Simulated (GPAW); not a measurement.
## Energy-loss spectra of GaAs at finite momentum

What would EELS show for GaAs at finite q?

Calculated with GPAW 26.7.0; DFT, RPBE, plane-wave PAW (GPAW data sets), scalar-relativistic, RPA, finite momentum transfer.

This is a report of a sequence of runs, with most program output left out.

## (1) The structure

It takes space group F-43m (No. 216, cubic). Conventional cell: a = 5.654 Å, b = 5.654 Å, c = 5.654 Å, α = 90.00°, β = 90.00°, γ = 90.00°. Nearest to As lie 4 Ga at 2.45 Å. Ga has 4 As at 2.45 Å nearest. Farther neighbours are not listed.

## (2) Ground state

The self-consistent density comes first; it also tells whether there is a gap, which decides the occupations and the need for a Drude term.

This step: DFT, RPBE, plane-wave PAW (GPAW data sets), scalar-relativistic, ground state (GPAW 26.7.0).

File gs.py:

```python
from ase import Atoms
from ase.dft.bandgap import bandgap
from gpaw import GPAW, PW, FermiDirac

atoms = Atoms(['As', 'Ga'],
              cell=[[0.00000000, 2.82685000, 2.82685000],
                    [2.82685000, 0.00000000, 2.82685000],
                    [2.82685000, 2.82685000, 0.00000000]],
              scaled_positions=[[0.75000000, 0.75000000, 0.75000000],
                                [0.00000000, 0.00000000, 0.00000000]],
              pbc=[True, True, True])
atoms.calc = GPAW(mode=PW(500), xc='RPBE', kpts={'size': (7, 7, 7), 'gamma': True},
                  occupations=FermiDirac(0.05), maxiter=150, txt='gs.txt')
print('energy (eV)', atoms.get_potential_energy())
print('Fermi level (eV)', atoms.calc.get_fermi_level())
print('valence electrons', atoms.calc.get_number_of_electrons())
print('gap (eV)', bandgap(atoms.calc, output=None)[0])
print('direct gap (eV)', bandgap(atoms.calc, direct=True, output=None)[0])
atoms.calc.write('gs.gpw')
```

Command:

```sh
OMP_NUM_THREADS=1 python gs.py
```

It took 5.5 s on 1 thread of Arm Neoverse V1, shared host; peak memory 0.13 GiB.

Read-outs, printed or worked out from the files:

| Property | Result |
| --- | --- |
| energy | -7.515 eV |
| Fermi energy | 5.413 eV |
| gap on the k-mesh | 0.7086 eV |
| direct gap on the mesh | 0.7086 eV |
| electrons | 8 |

There is a gap, 0.71 eV on this mesh (points off the mesh can give less).

## (3) Bands for the response

At the fixed density, many empty bands are solved on the mesh of the response, since the spectrum sums over them.

This step: DFT, RPBE, plane-wave PAW (GPAW data sets), scalar-relativistic, bands at fixed density (GPAW 26.7.0).

File nscf.py:

```python
from ase.dft.bandgap import bandgap
from gpaw import GPAW, FermiDirac

calc = GPAW('gs.gpw').fixed_density(kpts={'size': (16, 16, 16), 'gamma': True}, nbands=34, convergence={'bands': 28},
                                    occupations=FermiDirac(0.001), txt='nscf.txt')
print('gap (eV)', bandgap(calc, output=None)[0])
print('direct gap (eV)', bandgap(calc, direct=True, output=None)[0])
print('top band over the Fermi level (eV)', min(calc.get_eigenvalues(kpt=k)[27] for k in range(len(calc.get_ibz_k_points()))) - calc.get_fermi_level())
calc.write('full.gpw', mode='all')
```

Command:

```sh
OMP_NUM_THREADS=1 python nscf.py
```

Run time: 1.9 min. Hardware: 1 thread; peak memory 0.26 GiB.

## (4) Loss at finite momentum

At finite momentum transfer the loss function −Im 1/ε shows plasmons and single-particle transitions.

This step: DFT, RPBE, plane-wave PAW (GPAW data sets), scalar-relativistic, RPA, finite momentum transfer (GPAW 26.7.0).

File eels.py:

```python
import numpy as np
from gpaw.response.df import DielectricFunction

df = DielectricFunction('full.gpw', frequencies={'type': 'nonlinear', 'domega0': 0.03, 'omega2': 8},
                        ecut=50,
                        eta=0.1,
                        nbands=28,
                        txt='df.txt')
for i, q_c in enumerate([[0.1250000000, 0.0000000000, 0.0000000000], [0.2500000000, 0.0000000000, 0.0000000000], [0.5000000000, 0.0000000000, 0.0000000000]]):
    df.get_eels_spectrum(xc='RPA', q_c=np.array(q_c), filename=f'eels_{i}.csv')
```

Command:

```sh
OMP_NUM_THREADS=1 python eels.py
```

Run time: 67 s. Hardware: 1 thread; peak memory 0.24 GiB.

Read-outs, printed or worked out from the files:

* centre of weight of the strongest loss peak in the window: 16.91 eV

The momentum lies along (-0.58, 0.58, 0.58); shown as far as the bands summed reach, 28 eV; sum at mesh points, not converged in k. The loss function −Im 1/ε(q,E) by energy loss; read off at these points:

```tsv
energy loss (eV)	q = 0.24 Å⁻¹	q = 0.48 Å⁻¹	q = 0.96 Å⁻¹
0.0	0	0	0
1.0	0.00135	9.7e-4	7.1e-4
2.0	0.00928	0.00294	0.00235
3.0	0.0338	0.0112	0.0101
4.0	0.0603	0.0404	0.0224
5.0	0.0751	0.0669	0.0452
6.0	0.111	0.0909	0.0827
7.0	0.113	0.118	0.0833
8.0	0.191	0.170	0.123
9.0	0.271	0.217	0.172
10.0	0.304	0.307	0.207
11.0	0.395	0.361	0.254
12.0	0.511	0.492	0.313
13.0	0.845	0.662	0.428
14.0	1.36	0.932	0.488
15.0	2.24	1.50	0.663
16.0	2.81	2.14	0.819
16.3	3.18	2.37	0.865
17.0	3.05	2.60	1.18
18.0	2.89	3.16	1.38
19.0	1.96	2.26	1.39
20.0	1.20	1.50	1.70
21.0	0.770	1.11	1.85
22.0	0.542	0.781	2.11
23.0	0.426	0.595	1.70
24.0	0.341	0.461	0.975
25.0	0.312	0.362	0.659
26.0	0.286	0.309	0.498
27.0	0.233	0.215	0.311
```

The loss function −Im 1/ε(q,E) (q = 0.24 Å⁻¹) has its highest peak at 16.3 eV.

## (5) What came out

| Item | Value |
| --- | --- |
| centre of weight of the strongest loss peak in the window (loss at finite momentum, q = 0.24 per Å) | 16.9 eV |

In words: At q = 0.24 Å⁻¹ the loss function has distinct maxima near 16.3 eV and 17.8 eV. Heights and fine structure depend on the k-mesh and the broadening typed. The window ends at 28 eV, and stronger loss can lie above it. Excitons are missing, and the RPBE gap sets the onset of loss too low as a rule. Besides steps told in other documents, this task had 1 run with a known fault of program or setting; those not told in a step above aren't shown.

[Machine, clock and banner lines and Python warnings are left out of the logs.]

[Logs are printed without paths, hosts, clocks, repeated set-up lines and the standing remarks that a program may print on its own settings, such as how far it seeks lower states.]

[Hosts, paths, dates, database ids (printed as entryN), source tags and the programs' standing remarks are cut or masked in the printed files.]
